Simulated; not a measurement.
# The substitutional impurity As_H in MgH2 (P4_2/mnm) at charge −1

How does the lattice of MgH2 (P4_2/mnm) respond to As_H at charge −1, and which states lie at the filling edge? The model is a cell of 96 host atoms with 1 H taken out and 1 As put in.

Method: plane-wave PAW DFT, PBE; relaxation and single points of a defect supercell at fixed charge in a uniform background.

## 1. Set-up

The cell holds 96 atoms: 32 Mg, 63 H and 1 As. Cell: a = 10.858 Å, b = 10.858 Å, c = 12.774 Å, α = 54.0°, β = 54.0°, γ = 72.1°. It derives from MgH2 (space group P4_2/mnm). Nearest the centre at fractional (0.500, 0.500, 0.652): As93 at 0.00 Å, Mg87 at 1.94 Å, Mg14 at 1.96 Å, Mg85 at 1.96 Å, H89 at 2.50 Å, H20 at 2.76 Å, H24 at 2.76 Å, H79 at 2.76 Å. The cell carries charge −1.

Known beforehand: the electronic dielectric constant, (3.95, 3.95, 4.00), and the static one, (11.34, 11.34, 8.61), computed on the host (DFPT, PBE).

The cell's shortest repeat is 10.9 Å.

The run is spin-polarised, with the moment locked to 1 μB.

## 2. Relaxation, PBE

Random displacements of about 0.08 Å break the site symmetry at the start, so that the relaxation can reach a distorted minimum if there is one. Forces are taken at the zone centre alone. The cell holds 1 electron more than the neutral one, with a uniform background that keeps it neutral on the whole. The electron count is odd, so at least one spin is unpaired; this run locks the moment at 1 μB.

The input, qm1_M1.relax/input.yaml:

```yaml
crystal:
  lattice:
    - [0.0, 4.51624632, 3.01304723]
    - [4.51624632, 0.0, 3.01304723]
    - [4.51624632, 4.51624632, 0.0]
  atoms:
    - { symbol: Mg, position: [0.25, 0.25, 0.25] }
    - { symbol: Mg, position: [0.75, 0.75, 0.75] }
    - { symbol: Mg, position: [0.0, 0.0, 0.0] }
    - { symbol: Mg, position: [0.5, 0.5, 0.5] }
    - { symbol: H, position: [0.0, 0.0, 0.69565655] }
    - { symbol: H, position: [0.5, 0.5, 0.19565655] }
    - { symbol: H, position: [0.44565655, 0.05434345, 0.75] }
    - { symbol: H, position: [0.94565655, 0.55434345, 0.25] }
    - { symbol: H, position: [0.0, 0.0, 0.30434345] }
    - { symbol: H, position: [0.5, 0.5, 0.80434345] }
    - { symbol: H, position: [0.05434345, 0.44565655, 0.75] }
    - { symbol: H, position: [0.55434345, 0.94565655, 0.25] }
  supercell: [2, 2, 2]
  defects: [{ substitution: { at: 92, symbol: As } }]
total_charge: -1
basis:
  ecutwfc: 420
  xc_grid: 2
hamiltonian:
  xc: pbe
kpoints:
  mp_grid: { grid: [1, 1, 1] }
magnetization:
  spin_polarized: true
  initial_magnetization: 1
  spin_locking: { lock_magnetization: hard }
scf:
  occupations: { method: fixed }
  max_iter: 100
output:
  forces: true
  charged_corrections: { epsilon: [3.95, 3.95, 4.0], static_epsilon: [11.34, 11.34, 8.61] }
relax:
  f_tol: 0.02
  max_steps: 80
  random_displacement: { amplitude: 0.08, seed: 1443 }
checkpoint:
  write: "../qm1_M1.relax.run"
  compress: false
  write_wavefunctions: true
  write_every: 100000
```

Command:

```
> dft run input.yaml --threads 4 --pin off --max-ram 6594MiB --backend cpu --events-out ev --progress --plain --runs-dir out
```

Numbers of over 12 decimals in the logs are rounded to 6 here.

The program printed:

```text
[... repeated set-up lines and file paths are left out, and long positions are rounded to six places ...]
Engine: dft, aarch64-unknown-linux-gnu
Pseudopotentials: kind: paw
Pseudopotential: Mg, paw, valence charge 10, recommended cutoff 420 eV (normal), Mg.paw
Pseudopotential: H, paw, valence charge 1, recommended cutoff 420 eV (normal), H.paw
Pseudopotential: As, paw, valence charge 15, recommended cutoff 420 eV (normal), As.paw
Functional definition: PBE
  parameter kappa = 0.804
  parameter beta = 0.066725
  exchange = pbe_x(kappa = kappa, mu = beta*pi^2/3)
  correlation = pbe_c(beta = beta)
Crystal: 96 atoms, lattice volume = 983.289 Å³
Basis set: ecut = 420 eV, 19225 PW (Γ), exchange–correlation on 150×150×180 points (8 copies of the dense FFT grid, shifted against one another)
Bands: 296, of which v1, the nominal top of the filled ones, is band 200 counted from 1 (199 counted from 0)
Symmetry: 1 space group operations
k-points: 1
Non-local potential: Mg, projectors of the file, l = 0: 3, l = 1: 2, l = 2: 1
Non-local potential: H, projectors of the file, l = 0: 2, l = 1: 1
Non-local potential: As, projectors of the file, l = 0: 2, l = 1: 2, l = 2: 3, l = 3: 1
PAW form: soft (Blöchl's): semilocal exchange-correlation on the pseudo side does not see the compensation charge
PAW one-centre angular grid: Mg, 110 points (default); XC on 64 Gauss nodes
PAW one-centre angular grid: H, 110 points (default); XC on 64 Gauss nodes
PAW one-centre angular grid: As, 590 points (default); XC on 64 Gauss nodes
Initial density: superposition of atomic densities (chi_scale 0.1, normalization cell, long waves kept (reshape's long-wave potential 0.15 eV rms))
Starting moments: Σ|m| = 1 μB on 96 of 96 sites
Initial wavefunctions: pseudopotential atomic-orbital guess
Functional: x = pbe(κ = 0.804, μ = 0.219515), c = pbe(β = 0.066725)
SCF iter   1: F=—  HF=-67441.157647 eV  |F-HF|=—  |Δ(HF+E_count)|=         —  Δρ=4.27e-2 (↑4.27e-2 ↓4.27e-2)  dr2=6.33e1  dr2_m=9.38e-2  M=1.000 μB ∫|m|=1.044 μB  β_m=0.30  ethr=3.10e-3  ⟨swp⟩=5.0  Hψ=1910  notcnv=0  defer=184
preconditioner: auto → Resta (q_TF=auto, 2.348 Å⁻¹)  ε∞=2.4  [insulator: Δε(μ)=0.378 eV  Ē_g=11.457 eV  n_scr=208 (ndim 8)  ℏωp=13.7 eV  f_vac=0.000  ε∞_Penn≈2.4]
spin=Collinear: Resta preconditioning applied to the charge; magnetization (m = ρ↑ − ρ↓) channel mixes plain (no charge-response kernel on spin).
SCF iter   2: F=—  HF=-67428.912344 eV  |F-HF|=—  |Δ(HF+E_count)|=    1.22e1  Δρ=2.87e-2 (↑2.87e-2 ↓2.87e-2)  dr2=2.99e1  dr2_m=5.13e-2  M=1.000 μB ∫|m|=1.044 μB  β_m=0.62  ethr=3.10e-3  ⟨swp⟩=3.0  Hψ=749  notcnv=0  defer=184
SCF iter   3: F=—  HF=-67418.545590 eV  |F-HF|=—  |Δ(HF+E_count)|=    1.04e1  Δρ=2.85e-3 (↑2.85e-3 ↓2.81e-3)  dr2=1.60e-1  dr2_m=8.89e-4  M=1.000 μB ∫|m|=1.090 μB  β_m=0.68  ethr=3.10e-3  ⟨swp⟩=3.0  Hψ=554  notcnv=0  defer=188
SCF iter   4: F=—  HF=-67418.628817 eV  |F-HF|=—  |Δ(HF+E_count)|=   8.32e-2  Δρ=1.07e-3 (↑1.07e-3 ↓1.04e-3)  dr2=2.41e-2  dr2_m=1.31e-4  M=1.000 μB ∫|m|=1.100 μB  β_m=0.74  ethr=4.01e-5  ⟨swp⟩=2.5  Hψ=756  notcnv=0  defer=189
SCF iter   5: F=—  HF=-67418.651039 eV  |F-HF|=—  |Δ(HF+E_count)|=   2.22e-2  Δρ=2.65e-4 (↑2.53e-4 ↓2.65e-4)  dr2=3.01e-3  dr2_m=2.05e-5  M=1.000 μB ∫|m|=1.107 μB  β_m=0.65  ethr=6.04e-6  ⟨swp⟩=3.0  Hψ=701  notcnv=0  defer=189
SCF iter   6: F=—  HF=-67418.651236 eV  |F-HF|=—  |Δ(HF+E_count)|=   1.97e-4  Δρ=8.45e-5 (↑8.18e-5 ↓8.45e-5)  dr2=2.17e-4  dr2_m=2.73e-6  M=1.000 μB ∫|m|=1.108 μB  β_m=0.82  ethr=7.55e-7  ⟨swp⟩=3.0  Hψ=698  notcnv=0  defer=189
SCF iter   7: F=—  HF=-67418.651485 eV  |F-HF|=—  |Δ(HF+E_count)|=   2.49e-4  Δρ=1.68e-5 (↑1.63e-5 ↓1.68e-5)  dr2=1.42e-5  dr2_m=2.06e-7  M=1.000 μB ∫|m|=1.108 μB  β_m=0.91  ethr=5.45e-8  ⟨swp⟩=2.0  Hψ=551  notcnv=0  defer=189
SCF iter   8: F=—  HF=-67418.651501 eV  |F-HF|=—  |Δ(HF+E_count)|=   1.60e-5  Δρ=8.63e-6 (↑3.58e-6 ↓8.63e-6)  dr2=1.60e-6  dr2_m=1.57e-7  M=1.000 μB ∫|m|=1.108 μB  β_m=0.91  ethr=2.51e-9  ⟨swp⟩=4.0  Hψ=1463  notcnv=0
SCF iter   9: F=-67418.651501 eV  HF=-67418.651501 eV  |F-HF|=2.51e-8  |Δ(HF+E_count)|=   3.33e-7  Δρ=2.02e-6 (↑1.23e-6 ↓2.02e-6)  dr2=6.40e-8  dr2_m=1.31e-8  M=1.000 μB ∫|m|=1.108 μB  ethr=4.01e-10  ⟨swp⟩=3.5  Hψ=1161  notcnv=0
SCF 1 converged in 9 iterations: F = -67418.651501 eV  dr2 = 6.40e-8
  greatest PAW one-centre occupation: 1.001 electrons in one spin orbital (limit 2), on the Mg atom at site 86 (counted from 0), in its partial waves of l = 1
relax step   1: F+E_penalty+E_count = -67418.65150127 eV  Δ(F+E_penalty+E_count) = +0.000e0 eV  max|allowed force component| = 1.085e1 eV/Å  Δτ_max = 0.0000 Å  (9 SCF iters, dr2 threshold 1.00e-5 eV, accepted)
[... the SCF cycles and remarks between the steps are left out from here to the last step ...]
relax step   2: F+E_penalty+E_count = -67423.42273638 eV  Δ(F+E_penalty+E_count) = -4.771e0 eV  max|allowed force component| = 4.972e0 eV/Å  Δτ_max = 0.1996 Å  (7 SCF iters, dr2 threshold 1.00e-4 eV, accepted)
relax step   3: F+E_penalty+E_count = -67425.86712702 eV  Δ(F+E_penalty+E_count) = -2.444e0 eV  max|allowed force component| = 1.555e0 eV/Å  Δτ_max = 0.1948 Å  (6 SCF iters, dr2 threshold 1.00e-4 eV, accepted)
relax step   4: F+E_penalty+E_count = -67427.26229174 eV  Δ(F+E_penalty+E_count) = -1.395e0 eV  max|allowed force component| = 5.388e-1 eV/Å  Δτ_max = 0.1980 Å  (6 SCF iters, dr2 threshold 1.00e-4 eV, accepted)
relax step   5: F+E_penalty+E_count = -67427.57505126 eV  Δ(F+E_penalty+E_count) = -3.128e-1 eV  max|allowed force component| = 1.456e-1 eV/Å  Δτ_max = 0.2000 Å  (7 SCF iters, dr2 threshold 2.84e-5 eV, accepted)
relax step   6: F+E_penalty+E_count = -67427.57869685 eV  Δ(F+E_penalty+E_count) = -3.646e-3 eV  max|allowed force component| = 1.963e-1 eV/Å  Δτ_max = 0.1835 Å  (7 SCF iters, dr2 threshold 1.55e-6 eV, accepted)
relax step   7: F+E_penalty+E_count = -67427.62635428 eV  Δ(F+E_penalty+E_count) = -4.766e-2 eV  max|allowed force component| = 5.018e-2 eV/Å  Δτ_max = 0.0751 Å  (7 SCF iters, dr2 threshold 2.81e-6 eV, accepted)
relax step   8: F+E_penalty+E_count = -67427.63654199 eV  Δ(F+E_penalty+E_count) = -1.019e-2 eV  max|allowed force component| = 6.476e-2 eV/Å  Δτ_max = 0.0350 Å  (6 SCF iters, accepted)
relax step   9: F+E_penalty+E_count = -67427.66311291 eV  Δ(F+E_penalty+E_count) = -2.657e-2 eV  max|allowed force component| = 8.091e-2 eV/Å  Δτ_max = 0.2000 Å  (8 SCF iters, accepted)
relax step  10: F+E_penalty+E_count = -67427.70338739 eV  Δ(F+E_penalty+E_count) = -4.027e-2 eV  max|allowed force component| = 1.324e-1 eV/Å  Δτ_max = 0.1988 Å  (7 SCF iters, dr2 threshold 6.55e-6 eV, accepted)
relax step  11: F+E_penalty+E_count = -67427.74380898 eV  Δ(F+E_penalty+E_count) = -4.042e-2 eV  max|allowed force component| = 2.125e-1 eV/Å  Δτ_max = 0.1982 Å  (6 SCF iters, dr2 threshold 1.75e-5 eV, accepted)
relax step  12: F+E_penalty+E_count = -67427.77590114 eV  Δ(F+E_penalty+E_count) = -3.209e-2 eV  max|allowed force component| = 1.299e-1 eV/Å  Δτ_max = 0.1950 Å  (5 SCF iters, dr2 threshold 4.52e-5 eV, accepted)
relax step  13: F+E_penalty+E_count = -67427.78527620 eV  Δ(F+E_penalty+E_count) = -9.375e-3 eV  max|allowed force component| = 9.918e-2 eV/Å  Δτ_max = 0.0900 Å  (6 SCF iters, dr2 threshold 6.31e-6 eV, accepted)
relax step  14: F+E_penalty+E_count = -67427.79015908 eV  Δ(F+E_penalty+E_count) = -4.883e-3 eV  max|allowed force component| = 4.881e-2 eV/Å  Δτ_max = 0.0461 Å  (5 SCF iters, dr2 threshold 3.68e-6 eV, accepted)
relax step  15: F+E_penalty+E_count = -67427.79302809 eV  Δ(F+E_penalty+E_count) = -2.869e-3 eV  max|allowed force component| = 2.045e-2 eV/Å  Δτ_max = 0.0268 Å  (6 SCF iters, dr2 threshold 5.77e-7 eV, accepted)
SCF iter   1: F=—  HF=-67427.793917 eV  |F-HF|=—  |Δ(HF+E_count)|=         —  Δρ=3.06e-4 (↑3.06e-4 ↓2.96e-4)  dr2=2.83e-3  dr2_m=1.69e-5  M=1.000 μB ∫|m|=1.099 μB  β_m=0.30  ethr=6.93e-6  ⟨swp⟩=5.0  Hψ=873  notcnv=0  defer=189
SCF iter   2: F=—  HF=-67427.793584 eV  |F-HF|=—  |Δ(HF+E_count)|=   3.32e-4  Δρ=2.18e-4 (↑2.18e-4 ↓2.12e-4)  dr2=1.39e-3  dr2_m=9.64e-6  M=1.000 μB ∫|m|=1.099 μB  β_m=0.65  ethr=7.09e-7  ⟨swp⟩=1.0  Hψ=608  notcnv=0  defer=189
SCF iter   3: F=—  HF=-67427.793321 eV  |F-HF|=—  |Δ(HF+E_count)|=   2.63e-4  Δρ=1.63e-5 (↑1.61e-5 ↓1.63e-5)  dr2=1.17e-5  dr2_m=1.67e-7  M=1.000 μB ∫|m|=1.099 μB  β_m=0.73  ethr=3.49e-7  ⟨swp⟩=2.0  Hψ=711  notcnv=0  defer=188
SCF iter   4: F=—  HF=-67427.793640 eV  |F-HF|=—  |Δ(HF+E_count)|=   3.18e-4  Δρ=5.71e-6 (↑5.43e-6 ↓5.71e-6)  dr2=1.38e-6  dr2_m=2.36e-8  M=1.000 μB ∫|m|=1.099 μB  β_m=0.69  ethr=2.93e-9  ⟨swp⟩=2.0  Hψ=736  notcnv=0  defer=185
SCF iter   5: F=—  HF=-67427.793639 eV  |F-HF|=—  |Δ(HF+E_count)|=   1.71e-7  Δρ=2.27e-6 (↑2.27e-6 ↓2.23e-6)  dr2=1.51e-7  dr2_m=2.75e-9  M=1.000 μB ∫|m|=1.099 μB  β_m=0.75  ethr=3.47e-10  ⟨swp⟩=3.0  Hψ=554  notcnv=0  defer=185
SCF iter   6: F=-67427.793640 eV  HF=-67427.793640 eV  |F-HF|=9.58e-9  |Δ(HF+E_count)|=   1.07e-7  Δρ=5.84e-7 (↑5.84e-7 ↓5.59e-7)  dr2=9.28e-9  dr2_m=1.87e-10  M=1.000 μB ∫|m|=1.099 μB  ethr=2.51e-11  ⟨swp⟩=4.0  Hψ=1396  notcnv=0
SCF 16 converged in 6 iterations: F = -67427.793640 eV  dr2 = 9.28e-9
relax step  16: F+E_penalty+E_count = -67427.79363956 eV  Δ(F+E_penalty+E_count) = -6.115e-4 eV  max|allowed force component| = 7.491e-3 eV/Å  Δτ_max = 0.0150 Å  (6 SCF iters, accepted)
NSCF: frozen V_eff on 1 k-points
the band table was solved once a step of the walk had ended and its energy, with any forces and stress, was formed, with the checks that follow a solve (2648 applications of the Hamiltonian). They found nothing against the state; [...]
SCF converged after 6 iterations
Stability checked in part: among states of this total moment the steps that led to this state did not find it unstable. No probe was made; neither looks for a lower state of another moment (fixed_total_moment; see scf.lower_state_search)
Magnetization: 1.0000 μB (200.0000 up, 199.0000 down)
Absolute magnetization: 1.0956 μB (∫|ρ↑−ρ↓|, with the PAW one-centre terms)
Spin contamination: 0.0032 ħ² per cell (⟨S²⟩ above its minimum at these occupations)
Per-site moments (μB) at R_I (Å): [(0.000127901, 0.790015), (3.254144839117751e-5, 0.786237), (0.000102253, 0.802609), [... 93 left out ...]
Free energy (F): -67427.793640 eV
Harris-Foulkes:  -67427.793640 eV  (|F-HF|=9.58e-9)
Internal energy: -67427.793640 eV  (E = F + TS)
E sigma→0 (E₀):  -67427.793640 eV
Fermi energy:    3.981870 (↑ 3.981870, ↓ 3.570855) eV
--- Per-component energies (eV) ---
  E_band       = -12239.776486
  E_kinetic    = 3430.503474
  E_local      = -57510.702776  (includes V_loc(G=0)·N_el)
  E_nonlocal   = 2464.974918
  E_hartree    = 21057.401804
  E_xc         = -1601.800127
  E_vxc        = -2044.813584  (∫ρ·V_xc dr)
  E_paw        = -11219.400990  (= ΣΔE_a)
  E_vpaw       = -694.462396  (= ΣTr[D̂ρ^β])
  E_aug_tail   = -0.079764  (compensation charges beyond the density's cutoff)
  E_ewald      = -24048.690178
  E_smearing   = -0.000000  (= −TS)
  E_closure    = -0.000000  (closes the sum)
  E_deformation_potential = -10.260627  (in the stress; not in F)
  Σ components = -67427.793640   (vs F -67427.793640, Δ=0.00e0)
--- Forces (eV/Å), atoms counted from 1 ---
  atom   1  Mg    -0.00030994    -0.00052693     0.00261878
  atom   2  Mg     0.00128308     0.00474202     0.00171666
  [... 11 atoms left out ...]
  atom  14  Mg    -0.00347370    -0.00069967    -0.00081745
  [... 28 atoms left out ...]
  atom  43  H      0.00226056    -0.00371148     0.00037024
  atom  44  H      0.00137896    -0.00303940    -0.00091763
  [... 26 atoms left out ...]
  atom  71  H     -0.00162191     0.00369895     0.00082632
  atom  72  H     -0.00105980     0.00717796     0.00250675
  [... 10 atoms left out ...]
  atom  83  H     -0.00057322    -0.00146450    -0.00020637
  [... 1 atom left out ...]
  atom  85  Mg    -0.00585111     0.00105991     0.00067236
  [... 1 atom left out ...]
  atom  87  Mg     0.00267569     0.00082025    -0.00277031
  [... 1 atom left out ...]
  atom  89  H      0.00304020     0.00053311    -0.00056977
  [... 3 atoms left out ...]
  atom  93  As     0.00266916     0.00094756     0.00030104
  [... 3 atoms left out ...]
  max |Σ_I F_I| component: 2.65e-5 eV/Å
--- Charged-cell corrections in eV (Makov–Payne, q = -1.000 e, ε = [11.340, 11.340, 8.610]) ---
  F (periodic)     = -67427.793640  (uncorrected; the corrections below are reported, never added to it)
  E_corr1          = +0.202141  (monopole, q²α_M/2ε̄L, of the cell on which ε is isotropic)
  F Makov-Payne    = -67427.591499  (F + E_corr1; no measured alignment; for a localised charge, not one spread in a band: unchecked)
  no potential alignment in this run, which stands beside a crystal: run the host's input off dft write-host-input, and read the two finished runs by dft place-levels (neither reads a slab, a wire or a sheet, whose cell leaves a vacuum)
--- Band table (eV) ---
  k-point 0 ↑: bands = ["-71.6261", "-71.6247", "-71.6114", "-71.6102", [... 288 left out ...] "12.8691", "12.9285", "12.9962", "13.0068"]
  k-point 0 ↓: bands = ["-71.6261", "-71.6247", "-71.6112", "-71.6101", [... 288 left out ...] "12.9180", "12.9348", "13.0125", "13.0170"]
--- Relaxed structure (16 steps of the walk, 16 accepted, 0 SCFs on fresh bases) ---
  F+E_penalty+E_count = -67427.79363956 eV   max|allowed force component| = 7.491e-3 eV/Å
  atoms:
    - { symbol: Mg, position: [0.121292, 0.122250, 0.127419] }
    - { symbol: Mg, position: [0.369384, 0.368259, 0.375318] }
    [... 11 atoms left out ...]
    - { symbol: Mg, position: [0.377253, 0.355000, 0.896099] }
    [... 28 atoms left out ...]
    - { symbol: H, position: [0.229923, 0.520523, 0.872612] }
    - { symbol: H, position: [0.478271, 0.769000, 0.624223] }
    [... 26 atoms left out ...]
    - { symbol: H, position: [0.511547, 0.196505, 0.953569] }
    - { symbol: H, position: [0.802170, 0.487262, 0.662785] }
    [... 10 atoms left out ...]
    - { symbol: H, position: [0.526368, 0.716747, 0.381305] }
    [... 1 atom left out ...]
    - { symbol: Mg, position: [0.643729, 0.621698, 0.629559] }
    [... 1 atom left out ...]
    - { symbol: Mg, position: [0.496254, 0.502588, 0.467546] }
    [... 1 atom left out ...]
    - { symbol: H, position: [0.498289, 0.500522, 0.853796] }
    [... 3 atoms left out ...]
    - { symbol: As, position: [0.598968, 0.400009, 0.630321] }
    [... 3 atoms left out ...]
```

Elapsed: 2.4 min, on 4 threads of Arm Neoverse V2, shared host; peak memory 2 GiB; 9.2 min of CPU time.

Relaxation path:

```
step  energy less that of the first step (eV)  largest force component (eV/Å)
   1                                   0.0000                         10.8493
   2                                  -4.7712                          4.9721
   3                                  -7.2156                          1.5546
   4                                  -8.6108                          0.5388
   5                                  -8.9236                          0.1456
   6                                  -8.9272                          0.1963
   7                                  -8.9749                          0.0502
   8                                  -8.9850                          0.0648
   9                                  -9.0116                          0.0809
  10                                  -9.0519                          0.1324
  11                                  -9.0923                          0.2125
  12                                  -9.1244                          0.1299
  13                                  -9.1338                          0.0992
  14                                  -9.1387                          0.0488
  15                                  -9.1415                          0.0204
  16                                  -9.1421                          0.0075
```

The atoms that moved most (Å, from the sites as typed, ahead of the random displacement, the mean shift of all atoms taken out):

```
atom      dx      dy      dz  length
As93  -1.094   0.703   0.001   1.300
 H71   0.478   0.574  -0.246   0.787
 H72   0.478   0.573   0.245   0.785
 H79  -0.471  -0.547   0.240   0.761
 H20  -0.470  -0.544  -0.238   0.757
Mg87  -0.263  -0.321   0.000   0.415
 H77  -0.087  -0.265   0.000   0.279
Mg64   0.232   0.128   0.000   0.265
```

The largest force component ends at 0.0075 eV/Å, within the tolerance of 0.02 eV/Å. The energy fell by 9.14 eV, counted from the randomly displaced start.

Neighbours of As93 at the end:

```
atom  distance (Å)
 H66         2.141
Mg87         2.459
Mg64         2.568
Mg85         2.592
Mg14         2.592
Mg50         2.893
Mg61         2.895
 H20         2.955
 H79         2.958
 H72         2.960
 H71         2.963
```

(Part 1 of 2 ends here.)

[Logs are printed without paths, hosts, clocks, repeated set-up lines and the standing remarks that a program may print on its own settings, such as how far it seeks lower states.]

[Hosts, paths, dates, database ids (printed as entryN), source tags and the programs' standing remarks are cut or masked in the printed files.]

[A defect's name tells the site on which it was built; relaxed atoms can leave that site.]

[For some hosts the program warned that the k-mesh of the response run may be too coarse for force constants and the static dielectric constant; such warnings are not shown here.]
